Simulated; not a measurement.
**Moving the knobs of a GW run on Na3WO4Cl (P4/nmm)**

A base run on Na3WO4Cl (P4/nmm), then changed inputs.

Program: an electronic-structure code. Level of theory: G0W0 on PBE, plane waves, PAW; PAW set soft_1. Results are calculated unless marked as measured.

## Step 1: Set-up

The structure is tetragonal, space group P4/nmm (No. 129). The conventional cell has a = 7.518 Å, b = 7.518 Å, c = 5.360 Å, α = 90.00°, β = 90.00°, γ = 90.00°. Na has 4 O at 2.35 Å and 2 Cl at 2.59 to 2.77 Å nearest. Na has 4 O at 2.51 Å and 2 Cl at 2.79 Å nearest. W has 4 O at 1.79 Å nearest. Nearest to Cl lie 6 Na at 2.59 to 2.79 Å. Nearest to O lie 1 W at 1.79 Å and 3 Na at 2.35 to 2.51 Å. Farther neighbours and most contacts between anions are not listed.

Geometry: measured cell, ions relaxed with PBE. The runs that relaxed it are not among those shown. Spin-orbit coupling is left out unless a step names it.

## Step 2: The base run: 2×2×2 mesh, 473 empty bands, screening to 78 eV, PAW set soft_1 files

Now the one-shot GW correction: screening in the RPA, then the self-energy of the levels asked for. This step takes PAW set soft_1 files.

File input.yaml:

```yaml
crystal:
  lattice:
    - [7.5181, 0.0, 0.0]
    - [0.0, 7.5181, 0.0]
    - [0.0, 0.0, 5.36]
  atoms:
    - { symbol: Na, position: [0.5, 0.0, 0.3583961323] }
    - { symbol: Na, position: [0.0, 0.5, 0.6416038677] }
    - { symbol: Na, position: [0.75, 0.25, 0.0] }
    - { symbol: Na, position: [0.25, 0.25, 0.0] }
    - { symbol: Na, position: [0.25, 0.75, 0.0] }
    - { symbol: Na, position: [0.75, 0.75, 0.0] }
    - { symbol: W, position: [0.0, 0.0, 0.5] }
    - { symbol: W, position: [0.5, 0.5, 0.5] }
    - { symbol: Cl, position: [0.5, 0.0, 0.842004016] }
    - { symbol: Cl, position: [0.0, 0.5, 0.157995984] }
    - { symbol: O, position: [0.8093847799, 0.0, 0.2988767308] }
    - { symbol: O, position: [0.5, 0.3093847799, 0.2988767308] }
    - { symbol: O, position: [0.1906152201, 0.0, 0.2988767308] }
    - { symbol: O, position: [0.5, 0.6906152201, 0.2988767308] }
    - { symbol: O, position: [0.3093847799, 0.5, 0.7011232692] }
    - { symbol: O, position: [0.0, 0.1906152201, 0.7011232692] }
    - { symbol: O, position: [0.6906152201, 0.5, 0.7011232692] }
    - { symbol: O, position: [0.0, 0.8093847799, 0.7011232692] }
kpoints:
  mp_grid: { grid: [2, 2, 2] }
hamiltonian:
  xc: pbe
  pseudopotentials: { kind: paw, paw: { folder: soft_1 } }
scf:
  occupations: { method: fixed }
gw:
  n_empty_bands: 473
  ecut_chi: 78
  qp_bands: [v4, c4]
  qp_kpoints: band_edges
  screening: { model: contour_deformation }
```

On the command line:

```console
$ dft run input.yaml --threads 2 --pin off --max-ram 92160MiB --backend cuda --events-out ev --progress --plain --runs-dir out --devices 1 --max-vram 13GiB
```

Numbers of over 12 decimals in the logs are rounded to 6 here.

Output:

```text
GPUs: using 1 of 1 available (devices: 1).
Engine: dft, x86_64-unknown-linux-gnu
Pseudopotentials: kind: paw
Pseudopotential: Na, paw, valence charge 9, recommended cutoff 420 eV (normal), soft_1/Na.paw
Pseudopotential: W, paw, valence charge 14, recommended cutoff 420 eV (normal), soft_1/W.paw
Pseudopotential: Cl, paw, valence charge 7, recommended cutoff 420 eV (normal), soft_1/Cl.paw
Pseudopotential: O, paw, valence charge 6, recommended cutoff 420 eV (normal), soft_1/O.paw
Functional definition: PBE
  parameter kappa = 0.804
  parameter beta = 0.066725
  exchange = pbe_x(kappa = kappa, mu = beta*pi^2/3)
  correlation = pbe_c(beta = beta)
device memory: the entry about to start is reckoned to put 3.2 GiB on a device that reports 15.6 GiB free (of which the cap on the GPU budget leaves the run 13.0 GiB)
GPU FFT provider: cuFFT
GPU libraries: cuBLAS 13.8.2, cuFFT 12.4.0, cuSOLVER 12.3.4
Crystal: 18 atoms, lattice volume = 302.957 Å³
Basis set: ecut = 420 eV, 5929 PW (Γ)
Bands: 90, of which v1, the nominal top of the filled ones, is band 72 counted from 1 (71 counted from 0)
Symmetry: 16 space group operations
Space group: P4/nmm (ITA 129), of the structure as read, at distance tolerance 6.7e-5 Å
k-points: 6 of 8
Non-local potential: Na, projectors of the file, l = 0: 3, l = 1: 2, l = 2: 1
Non-local potential: W, projectors of the file, l = 0: 3, l = 1: 2, l = 2: 2, l = 3: 1
Non-local potential: Cl, projectors of the file, l = 0: 2, l = 1: 2, l = 2: 1
Non-local potential: O, projectors of the file, l = 0: 2, l = 1: 2, l = 2: 1
PAW form: soft (Blöchl's): semilocal exchange-correlation on the pseudo side does not see the compensation charge
PAW one-centre angular grid: Na, 110 points (default); XC on 64 Gauss nodes
PAW one-centre angular grid: W, 590 points (default); XC on 64 Gauss nodes
PAW one-centre angular grid: Cl, 110 points (default); XC on 64 Gauss nodes
PAW one-centre angular grid: O, 110 points (default); XC on 64 Gauss nodes
Initial density: superposition of atomic densities (chi_scale 0.1, normalization cell, long waves kept (reshape's long-wave potential 0.05 eV rms))
Initial wavefunctions: pseudopotential atomic-orbital guess
GPU buffer pool allocated for 104976 grid points (all kernels)
GPU transforms: local potential and band sums: pruned to the plane-wave sphere, on 54×54×36
Functional: x = pbe(κ = 0.804, μ = 0.219515), c = pbe(β = 0.066725)
SCF iter   1: F=—  HF=-36418.700110 eV  |F-HF|=—  |Δ(HF+E_count)|=         —  Δρ=9.22e-2  dr2=3.57e1  ethr=3.10e-3  ⟨swp⟩=5.0  Hψ=1608  notcnv=0  defer=83
preconditioner: auto → Resta (q_TF=auto, 2.410 Å⁻¹)  ε∞=3.3  [insulator: Δε(μ)=4.376 eV  Ē_g=12.616 eV  n_scr=68 (ndim 8)  ℏωp=19.1 eV  f_vac=0.000  ε∞_Penn≈3.3]
[...]
NSCF: frozen V_eff on 6 k-points
G₀W₀ screening: q 1/6
[... further progress lines ...]
SCF converged after 10 iterations
Free energy (F): -36407.002986 eV
Harris-Foulkes:  -36407.002986 eV  (|F-HF|=1.30e-8)
Internal energy: -36407.002986 eV  (E = F + TS)
E sigma→0 (E₀):  -36407.002986 eV
Fermi energy:    2.481616 eV
--- Per-component energies (eV) ---
  E_band       = -2087.568672
  E_kinetic    = 3168.047486
  E_local      = -15227.642245  (includes V_loc(G=0)·N_el)
  E_nonlocal   = 2102.187179
  E_hartree    = 5422.792424
  E_xc         = -1544.460673
  E_vxc        = -1709.550440  (∫ρ·V_xc dr)
  E_paw        = -21533.546170  (= ΣΔE_a)
  E_vpaw       = -1266.207661  (= ΣTr[D̂ρ^β])
  E_aug_tail   = 0.006852  (compensation charges beyond the density's cutoff)
  E_ewald      = -8794.387840
  E_smearing   = -0.000000  (= −TS)
  E_closure    = 0.000000  (closes the sum)
  Σ components = -36407.002986   (vs F -36407.002986, Δ=0.00e0)
--- Band table (eV; the first three rows and the last of 6) ---
  k-point 0: bands = [... 68 lower, 2.1795, 2.3345, 2.3345, 2.4615, 7.1466, 7.5323, 7.8334, 8.0222, ... 14 higher]
  k-point 1: bands = [... 68 lower, 2.3913, 2.4407, 2.4791, 2.4791, 7.7364, 7.9645, 8.0760, 8.1884, ... 14 higher]
  k-point 2: bands = [... 68 lower, 2.3307, 2.3307, 2.3825, 2.3825, 7.6877, 7.6877, 7.7709, 7.7709, ... 14 higher]
  k-point 5: bands = [... 68 lower, 2.2631, 2.2631, 2.4816, 2.4816, 7.8643, 7.8643, 8.1518, 8.1518, ... 14 higher]
--- G₀W₀: contour deformation, 6 samples at zero and on the imaginary axis and 1 off it, 8 q-points, 473 empty bands' worth ---
  eigenvalues of the whole cell's RPA ε∞ on this k-mesh (on a slab, of 1 + 4πα/V) = 2.4713, 2.4713, 2.4861; static W/v taken at q = 0 is 0.403536
  bands read: the sum over 545 bands ends inside a degenerate multiplet in 4 slots, whose members it reads at an even weight; the widest, k=2: bands 545 to 546 (counted from 1) at 1/2 each
  gw.qp_kpoints: band_edges: 6 of 6 stored k-points solved, in 1 pass; an edge of the gap read off the rows below is read off those points alone
    ik  band        ε_KS         Σx   Σc(E_QP)       V_xc       Z   E_QP_lin       E_QP  E_QP is
     0    69      2.1795   -24.8989     4.3052   -19.4968  0.7629     1.0656     1.0827  root
     0    70      2.3345   -24.9015     4.1960   -19.6192  0.7656     1.2322     1.2483  root
     0    71      2.3345   -24.9015     4.1960   -19.6192  0.7656     1.2322     1.2483  root
     0    72      2.4615   -25.3263     4.2234   -20.1003  0.7637     1.4456     1.4589  root
     0    73      7.1466    -7.4874    -3.2545   -11.8031  0.8493     8.2165     8.2078  root
     0    74      7.5323   -15.0182    -3.4776   -20.4146  0.8133     9.4868     9.4510  root
     0    75      7.8334   -13.9084    -3.4737   -19.1911  0.8171     9.6744     9.6423  root
     0    76      8.0222   -13.2235    -3.4392   -18.3839  0.8217     9.7711     9.7433  root
[...]
5    73      7.8643   -15.9723    -3.4655   -21.4656  0.8056     9.9349     9.8921  root
     5    74      7.8643   -15.9723    -3.4655   -21.4656  0.8056     9.9349     9.8921  root
     5    75      8.1518   -16.5298    -3.3954   -22.0337  0.8022    10.3071    10.2604  root
     5    76      8.1518   -16.5298    -3.3954   -22.0337  0.8022    10.3071    10.2604  root
```

The job ended after 48 s (1 × NVIDIA H100 80GB HBM3 (shared by 6 runs) with 2 threads of AMD EPYC 7R13 (Zen 3), shared host; peak memory 1.7 GiB).

In the SCF lines HF is the Harris–Foulkes energy and dr2 the Hartree energy of the density residual, in eV; the loop may stop once dr2 is under the threshold and the program's other checks hold. Hψ counts applications of the Hamiltonian.

This step gave:

```yaml
bands_summed: 545
rpa_eps_infinity_on_this_mesh_eigenvalues: 2.471, 2.471, 2.486
plane_waves_in_the_screening_matrix: 487
q_points_in_the_mesh: 8
g0w0_gap_on_the_mesh: 6.738 eV
k_of_the_valence_top: -0.5, -0.5, -0.5
k_of_the_conduction_bottom: 0, 0, 0
starting_gap_on_the_mesh: 4.665 eV
z_at_the_valence_top: 0.7632
z_at_the_conduction_bottom: 0.8493
least_direct_g0w0_gap_on_the_computed_points: 6.749 eV
```

The gap on the mesh goes from 4.66 eV to 6.74 eV, a correction of +2.07 eV. Between the two edge states, bare exchange in place of the xc potential would open the gap by 9.61 eV, and correlation takes back 7.54 eV.

## Step 3: Variant: wider window of levels

input.yaml, as its differences from that of step 2:

```diff
@@ -32,6 +32,6 @@
 gw:
-  n_empty_bands: 473
-  ecut_chi: 78
-  qp_bands: [v4, c4]
-  qp_kpoints: band_edges
+  n_empty_bands: 687
+  ecut_chi: 100
+  qp_bands: [v8, c6]
+  qp_kpoints: [[0, 0, 0]]
   screening: { model: contour_deformation }
```

Output:

```text
GPUs: using 1 of 1 available (devices: 1).
[...]
GPU FFT provider: cuFFT
GPU libraries: cuBLAS 13.8.2, cuFFT 12.4.0, cuSOLVER 12.3.4
Crystal: 18 atoms, lattice volume = 302.957 Å³
Basis set: ecut = 420 eV, 5929 PW (Γ)
Bands: 90, of which v1, the nominal top of the filled ones, is band 72 counted from 1 (71 counted from 0)
[... 1 set-up line left out ...]
[...]
k-points: 6 of 8
[...]
GPU buffer pool allocated for 104976 grid points (all kernels)
[...]
SCF iter   1: F=—  HF=-36418.700110 eV  |F-HF|=—  |Δ(HF+E_count)|=         —  Δρ=9.22e-2  dr2=3.57e1  ethr=3.10e-3  ⟨swp⟩=5.0  Hψ=1608  notcnv=0  defer=83
[...]
SCF iter  10: F=-36407.002986 eV  HF=-36407.002986 eV  |F-HF|=1.30e-8  |Δ(HF+E_count)|=   3.85e-8  Δρ=2.25e-6  dr2=1.90e-8  ethr=6.94e-11  ⟨swp⟩=10.3  Hψ=2531  notcnv=0
SCF 1 converged in 10 iterations: F = -36407.002986 eV  dr2 = 1.90e-8
[...]
NSCF: frozen V_eff on 6 k-points
[...]
G₀W₀ screening: q 1/6
[... further progress lines ...]
SCF converged after 10 iterations
Free energy (F): -36407.002986 eV
[...]
Internal energy: -36407.002986 eV  (E = F + TS)
E sigma→0 (E₀):  -36407.002986 eV
Fermi energy:    2.481616 eV
[...]
--- Band table (eV; the first three rows and the last of 6) ---
  k-point 0: bands = [... 68 lower, 2.1795, 2.3345, 2.3345, 2.4615, 7.1466, 7.5323, 7.8334, 8.0222, ... 14 higher]
  k-point 1: bands = [... 68 lower, 2.3913, 2.4407, 2.4791, 2.4791, 7.7364, 7.9645, 8.0760, 8.1884, ... 14 higher]
  k-point 2: bands = [... 68 lower, 2.3307, 2.3307, 2.3825, 2.3825, 7.6877, 7.6877, 7.7709, 7.7709, ... 14 higher]
  k-point 5: bands = [... 68 lower, 2.2631, 2.2631, 2.4816, 2.4816, 7.8643, 7.8643, 8.1518, 8.1518, ... 14 higher]
[...]
0    65      1.8766   -21.4815     2.9086   -16.7818  0.7957     0.0435     0.0855  root
     0    66      1.9618   -24.6333     4.2089   -19.2239  0.7592     0.7402     0.7614  root
     0    67      1.9889   -25.5351     4.3347   -20.0301  0.7633     0.7988     0.8186  root
     0    68      2.1795   -24.8989     4.2233   -19.4968  0.7602     0.9809     1.0008  root
     0    69      2.1795   -24.8989     4.2233   -19.4968  0.7602     0.9809     1.0008  root
     0    70      2.3345   -24.9015     4.1094   -19.6192  0.7629     1.1428     1.1617  root
     0    71      2.3345   -24.9015     4.1094   -19.6192  0.7629     1.1428     1.1617  root
     0    72      2.4615   -25.3263     4.1347   -20.1003  0.7609     1.3543     1.3702  root
     0    73      7.1466    -7.4874    -3.3026   -11.8031  0.8482     8.1675     8.1597  root
     0    74      7.5323   -15.0182    -3.6015   -20.4146  0.8109     9.3581     9.3271  root
     0    75      7.8334   -13.9084    -3.5865   -19.1911  0.8148     9.5574     9.5295  root
     0    76      8.0222   -13.2235    -3.5444   -18.3839  0.8195     9.6623     9.6381  root
     0    77      8.0482   -16.5958    -3.5670   -22.1418  0.7972    10.0694    10.0272  root
     0    78      8.7268   -11.7835    -3.3539   -16.6442  0.8234    10.2542    10.2335  root
```

Run time: 24 s. Hardware: 1 × NVIDIA H100 80GB HBM3 (shared by 6 runs) with 2 threads; peak memory 1.9 GiB.

Absolute levels on the run's own zero. QP, by row:

| k index | band | KS (eV) | Sigma_x (eV) | Sigma_c (eV) | Vxc (eV) | Z | QP linearised (eV) | QP (eV) | source | doubts |
| --- | --- | --- | --- | --- | --- | --- | --- | --- | --- | --- |
| 0 | 65 | 1.877 | -21.48 | 2.909 | -16.78 | 0.7957 | 0.0435 | 0.0855 | root |  |
| 0 | 66 | 1.962 | -24.63 | 4.209 | -19.22 | 0.7592 | 0.7402 | 0.7614 | root |  |
| 0 | 67 | 1.989 | -25.54 | 4.335 | -20.03 | 0.7633 | 0.7988 | 0.8186 | root |  |
| 0 | 68 | 2.179 | -24.9 | 4.223 | -19.5 | 0.7602 | 0.9809 | 1.001 | root |  |
| 0 | 69 | 2.179 | -24.9 | 4.223 | -19.5 | 0.7602 | 0.9809 | 1.001 | root |  |
| 0 | 70 | 2.334 | -24.9 | 4.109 | -19.62 | 0.7629 | 1.143 | 1.162 | root |  |
| 0 | 71 | 2.334 | -24.9 | 4.109 | -19.62 | 0.7629 | 1.143 | 1.162 | root |  |
| 0 | 72 | 2.462 | -25.33 | 4.135 | -20.1 | 0.7609 | 1.354 | 1.37 | root |  |
| 0 | 73 | 7.147 | -7.487 | -3.303 | -11.8 | 0.8482 | 8.168 | 8.16 | root |  |
| 0 | 74 | 7.532 | -15.02 | -3.602 | -20.41 | 0.8109 | 9.358 | 9.327 | root |  |
| 0 | 75 | 7.833 | -13.91 | -3.587 | -19.19 | 0.8148 | 9.557 | 9.53 | root |  |
| 0 | 76 | 8.022 | -13.22 | -3.544 | -18.38 | 0.8195 | 9.662 | 9.638 | root |  |
| 0 | 77 | 8.048 | -16.6 | -3.567 | -22.14 | 0.7972 | 10.07 | 10.03 | root |  |
| 0 | 78 | 8.727 | -11.78 | -3.354 | -16.64 | 0.8234 | 10.25 | 10.23 | root |  |

Against the base:

| setting | base | variant |
| --- | --- | --- |
| empty bands | 473 | 687 |
| screening cutoff (eV) | 78 | 100 |
| levels asked | v4 to c4 | v8 to c6 |
| points asked | band edges | [[0, 0, 0]] |

## Step 4: Variant: other PAW set

This step: G0W0 on PBE, plane waves, PAW.

input.yaml, as its differences from that of step 3:

```diff
@@ -28,3 +28,3 @@
   xc: pbe
-  pseudopotentials: { kind: paw, paw: { folder: soft_1 } }
+  pseudopotentials: { kind: paw, source: dft }
 scf:
@@ -34,4 +34,4 @@
   ecut_chi: 100
-  qp_bands: [v8, c6]
-  qp_kpoints: [[0, 0, 0]]
+  qp_bands: [v4, c4]
+  qp_kpoints: band_edges
   screening: { model: contour_deformation }
```

Output:

```text
GPUs: using 1 of 1 available (devices: 1).
[...]
GPU FFT provider: cuFFT
GPU libraries: cuBLAS 13.8.2, cuFFT 12.4.0, cuSOLVER 12.3.4
Crystal: 18 atoms, lattice volume = 302.957 Å³
Basis set: ecut = 930 eV, 19535 PW (Γ)
Bands: 104, of which v1, the nominal top of the filled ones, is band 86 counted from 1 (85 counted from 0)
[... 1 set-up line left out ...]
[...]
k-points: 6 of 8
[...]
GPU buffer pool allocated for 486000 grid points (all kernels)
[...]
SCF iter   1: F=—  HF=-51407.538385 eV  |F-HF|=—  |Δ(HF+E_count)|=         —  Δρ=1.07e-1  dr2=2.67e1  ethr=3.10e-3  ⟨swp⟩=5.0  Hψ=2286  notcnv=0  defer=85
[...]
SCF iter  10: F=-51397.357289 eV  HF=-51397.357289 eV  |F-HF|=3.40e-8  |Δ(HF+E_count)|=   5.04e-7  Δρ=5.91e-6  dr2=6.17e-8  ethr=5.81e-11  ⟨swp⟩=13.3  Hψ=3777  notcnv=0
SCF 1 converged in 10 iterations: F = -51397.357289 eV  dr2 = 6.17e-8
[...]
G₀W₀ screening: q 1/6
[... further progress lines ...]
SCF converged after 10 iterations
Free energy (F): -51397.357289 eV
[...]
Internal energy: -51397.357289 eV  (E = F + TS)
E sigma→0 (E₀):  -51397.357289 eV
Fermi energy:    2.967503 eV
[...]
--- Band table (eV; the first three rows and the last of 6) ---
  k-point 0: bands = [... 82 lower, 2.6654, 2.8205, 2.8205, 2.9475, 7.6326, 8.0136, 8.3179, 8.5058, ... 14 higher]
  k-point 1: bands = [... 82 lower, 2.8766, 2.9269, 2.9651, 2.9651, 8.2182, 8.4467, 8.5581, 8.6712, ... 14 higher]
  k-point 2: bands = [... 82 lower, 2.8162, 2.8162, 2.8687, 2.8687, 8.1722, 8.1722, 8.2526, 8.2526, ... 14 higher]
  k-point 5: bands = [... 82 lower, 2.7489, 2.7489, 2.9675, 2.9675, 8.3465, 8.3465, 8.6348, 8.6348, ... 14 higher]
[...]
0    83      2.6654   -24.9444     4.2189   -19.5346  0.7605     1.4542     1.4745  root
     0    84      2.8205   -24.9524     4.1058   -19.6619  0.7632     1.6165     1.6358  root
     0    85      2.8205   -24.9524     4.1058   -19.6619  0.7632     1.6165     1.6358  root
     0    86      2.9475   -25.3820     4.1297   -20.1471  0.7612     1.8261     1.8424  root
     0    87      7.6326    -7.5223    -3.3139   -11.8376  0.8483     8.6416     8.6340  root
     0    88      8.0136   -14.9913    -3.6065   -20.3927  0.8108     9.8392     9.8085  root
     0    89      8.3179   -13.9087    -3.5927   -19.1977  0.8146    10.0418    10.0141  root
     0    90      8.5058   -13.1885    -3.5520   -18.3510  0.8196    10.1402    10.1163  root
[...]
5    87      8.3465   -15.9477    -3.5989   -21.4473  0.8028    10.2840    10.2471  root
     5    88      8.3465   -15.9477    -3.5989   -21.4473  0.8028    10.2840    10.2471  root
     5    89      8.6348   -16.5019    -3.5362   -22.0128  0.7993    10.6495    10.6094  root
     5    90      8.6348   -16.5019    -3.5362   -22.0128  0.7993    10.6495    10.6094  root
```

It took 49 s on 1 × NVIDIA H100 80GB HBM3 (shared by 6 runs) with 2 threads; peak memory 3.7 GiB.

The G0W0 gap on the mesh is 6.780 eV.

Against the base:

```
              setting            base   variant
                files  PAW set soft_1  hard PAW
          empty bands             473       687
screening cutoff (eV)              78       100
```

| quantity | variant | base |
| --- | --- | --- |
| starting gap on the mesh | 4.665 | 4.665 |
| G0W0 gap on the mesh | 6.780 | 6.738 |
| least direct G0W0 gap on the computed points | 6.792 | 6.749 |
| Z at the valence top | 0.761 | 0.763 |
| Z at the conduction bottom | 0.848 | 0.849 |

## Step 5: Summary of results

```yaml
base: 6.74 eV, 48 s
wider_window_of_levels: direct gap at the listed points 6.79 eV, 24 s
other_paw_set: 6.78 eV, 49 s
```

What this shows: Wider window of levels: only the listed points were computed; the least direct gap there is 6.79 eV, with empty bands, screening cutoff, levels asked and points asked changed against the base. Other PAW set: the gap moves by +0.04 eV (the plane-wave cutoff goes from 420 to 930 eV). The variant differs from the base in files, empty bands and screening cutoff together, so the change can't be laid to one of them. All runs here use a coarse mesh and modest cutoffs; they test settings and are not final values. The 2×2×2 mesh is coarse for this cell (its supercell is 11 Å along the shortest edge). The RPA ε∞ on it, from the PBE start, is 2.47 and 2.49; such meshes misread the long-range screening, most where the gap is narrow. The many-body steps are scalar-relativistic: spin-orbit coupling is not in them.

[Paths, hosts, dates, memory and timing lines, banners, echoed tables and standing remarks are left out of the program output.]

[Logs are printed without paths, hosts, clocks, repeated set-up lines and the standing remarks that a program may print on its own settings, such as how far it seeks lower states.]

[Runs of the session that timed out or met a known fault of the program may be left out.]

[Cells called generated may have been cut or substituted from an entry of the Crystallography Open Database or the Materials Project.]

[Hosts, paths, dates, database ids (printed as entryN), source tags and the programs' standing remarks are cut or masked in the printed files.]
